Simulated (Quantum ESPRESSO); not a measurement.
System: KF (Carobbiite), space group Fm-3m.

```
K F
1.0
     0.00000    2.67185    2.67185
     2.67185    0.00000    2.67185
     2.67185    2.67185    0.00000
K F
1 1
Direct
  0.00000 0.00000 0.00000
  0.50000 0.50000 0.50000
```

Level of theory: DFT PBEsol, scalar-relativistic, plane waves, PseudoDojo norm-conserving pseudopotentials, in Quantum ESPRESSO 7.5. Settings: cutoff 84 Ry, 8×8×8 k-mesh, fixed occupations, acoustic sum rule “simple”. The continuum model cannot tell whether a carrier traps itself on a few atoms, as holes do in many halides and oxides. Semilocal functionals usually give gaps that are too small, and light masses that are too light along with them. Without spin–orbit coupling the valence top is threefold; the coupling would split off one band and change the heavy-hole masses.

Unit eigenvectors of the mass-weighted matrix after the sum rule; no LO-TO term.

Predict the vibrational modes at Γ.

2 atoms give 6 modes, of which three are translations at zero and 3 are optical. In the optical mode the centre of mass rests, so F takes the share M(K)/(M(F) + M(K)) = 67 % of the kinetic energy. The highest mode in this list at Γ, 168.6 cm⁻¹, has its largest share on F (67 % of the kinetic energy).

The modes at Γ (shares of kinetic energy by element, %):

```csv
mode,frequency (cm⁻¹),symmetry,K %,F %
1,0.0,T_1u G_15 G_4- I,67,33
2,0.0,T_1u G_15 G_4- I,67,33
3,0.0,T_1u G_15 G_4- I,67,33
4,168.6,T_1u G_15 G_4- I,33,67
5,168.6,T_1u G_15 G_4- I,33,67
6,168.6,T_1u G_15 G_4- I,33,67
```

Displacements in mode 5 (168.6 cm⁻¹), the largest set to 1:
```
K1   0.00  0.00 -0.49
F2   0.00  0.00  1.00
```

Measured cost of this study's runs, whether or not they are used above (KF, 2 atoms), on shared hosts:

| program | run | level | k-mesh | cutoff | dense mesh | hardware | runs | wall time |
| --- | --- | --- | --- | --- | --- | --- | --- | --- |
| Quantum ESPRESSO's pw.x | SCF | PBEsol | 6×6×6 to 8×8×8 | 45 Ry to 84 Ry | – | 8 MPI ranks of Intel Xeon Platinum 8259CL at 2.50GHz (Skylake/Cascade Lake) | 11 | 3 to 11 s each |
| Quantum ESPRESSO's pw.x | states at fixed density | PBEsol | 18×18×18 to 22×22×22 | 45 Ry to 84 Ry | 18×18×18 to 22×22×22 | 8 MPI ranks of Intel Xeon Platinum 8259CL at 2.50GHz (Skylake/Cascade Lake) | 4 | 7.8 to 35 s each |
| Quantum ESPRESSO's pw.x | bands at fixed density | PBEsol | – | 45 Ry to 84 Ry | – | 8 MPI ranks of Intel Xeon Platinum 8259CL at 2.50GHz (Skylake/Cascade Lake) | 12 | 2.2 to 31 s each |
| Quantum ESPRESSO's ph.x | phonons by linear response | PBEsol | 8×8×8 | 84 Ry | – | 8 MPI ranks of Intel Xeon Platinum 8259CL at 2.50GHz (Skylake/Cascade Lake) | 1 | 78 s |
| Quantum ESPRESSO's dynmat.x | zone-centre modes, IR and Raman | PBEsol | 8×8×8 | 84 Ry | – | 1 thread of Intel Xeon Platinum 8259CL at 2.50GHz (Skylake/Cascade Lake) | 2 | 0.6 s each |
| Quantum ESPRESSO's pw.x | SCF | LDA | 6×6×6 to 8×8×8 | 84 Ry | – | 8 MPI ranks of Intel Xeon Platinum 8259CL at 2.50GHz (Skylake/Cascade Lake) | 7 | 3.1 to 5 s each |
| Quantum ESPRESSO's pw.x | states at fixed density | LDA | 18×18×18 | 84 Ry | 18×18×18 | 8 MPI ranks of Intel Xeon Platinum 8259CL at 2.50GHz (Skylake/Cascade Lake) | 1 | 19 s |
| Quantum ESPRESSO's pw.x | bands at fixed density | LDA | – | 84 Ry | – | 8 MPI ranks of Intel Xeon Platinum 8259CL at 2.50GHz (Skylake/Cascade Lake) | 7 | 1.7 to 19 s each |
| Quantum ESPRESSO's pw.x | SCF | PBE | 6×6×6 to 8×8×8 | 60 Ry to 84 Ry | – | 8 MPI ranks of Intel Xeon Platinum 8259CL at 2.50GHz (Skylake/Cascade Lake) | 8 | 3.6 to 6.2 s each |
| Quantum ESPRESSO's pw.x | states at fixed density | PBE | 18×18×18 | 60 Ry to 84 Ry | 18×18×18 | 8 MPI ranks of Intel Xeon Platinum 8259CL at 2.50GHz (Skylake/Cascade Lake) | 2 | 8.7 to 21 s each |
| Quantum ESPRESSO's pw.x | bands at fixed density | PBE | – | 60 Ry to 84 Ry | – | 8 MPI ranks of Intel Xeon Platinum 8259CL at 2.50GHz (Skylake/Cascade Lake) | 8 | 1.7 to 21 s each |
| Quantum ESPRESSO's pw.x | SCF | PBEsol, spin-orbit | 8×8×8 | 84 Ry | – | 8 MPI ranks of Intel Xeon Platinum 8259CL at 2.50GHz (Skylake/Cascade Lake) | 1 | 17 s |
| Quantum ESPRESSO's pw.x | states at fixed density | PBEsol, spin-orbit | 16×16×16 | 84 Ry | 16×16×16 | 8 MPI ranks of Intel Xeon Platinum 8259CL at 2.50GHz (Skylake/Cascade Lake) | 1 | 62 s |
| Quantum ESPRESSO's pw.x | bands at fixed density | PBEsol, spin-orbit | – | 84 Ry | – | 8 MPI ranks of Intel Xeon Platinum 8259CL at 2.50GHz (Skylake/Cascade Lake) | 1 | 80 s |
| Quantum ESPRESSO's pw.x | cell relaxation | PBEsol | 8×8×8 | 84 Ry | – | 8 MPI ranks of Intel Xeon Platinum 8259CL at 2.50GHz (Skylake/Cascade Lake) | 1 | 26 s |
| Quantum ESPRESSO's pw.x | SCF (altered settings) | PBEsol | 8×8×8 | 21 Ry | – | 8 MPI ranks of Intel Xeon Platinum 8259CL at 2.50GHz (Skylake/Cascade Lake) | 1 | 1.8 s |
| Quantum ESPRESSO's pw.x | states at fixed density (altered settings) | PBEsol | 18×18×18 | 21 Ry | 18×18×18 | 8 MPI ranks of Intel Xeon Platinum 8259CL at 2.50GHz (Skylake/Cascade Lake) | 1 | 3.4 s |
| Quantum ESPRESSO's pw.x | bands at fixed density (altered settings) | PBEsol | – | 21 Ry | – | 8 MPI ranks of Intel Xeon Platinum 8259CL at 2.50GHz (Skylake/Cascade Lake) | 3 | 1.5 to 3.3 s each |

Each time is that of one step. Some steps read the files of earlier runs, which need not all be listed here.

[Launcher and loader lines and one remark on files are left out of these logs.]

[Logs are printed without paths, hosts, clocks, repeated set-up lines and the standing remarks that a program may print on its own settings, such as how far it seeks lower states.]

[Hosts, paths, dates, database ids (printed as entryN), source tags and the programs' standing remarks are cut or masked in the printed files.]
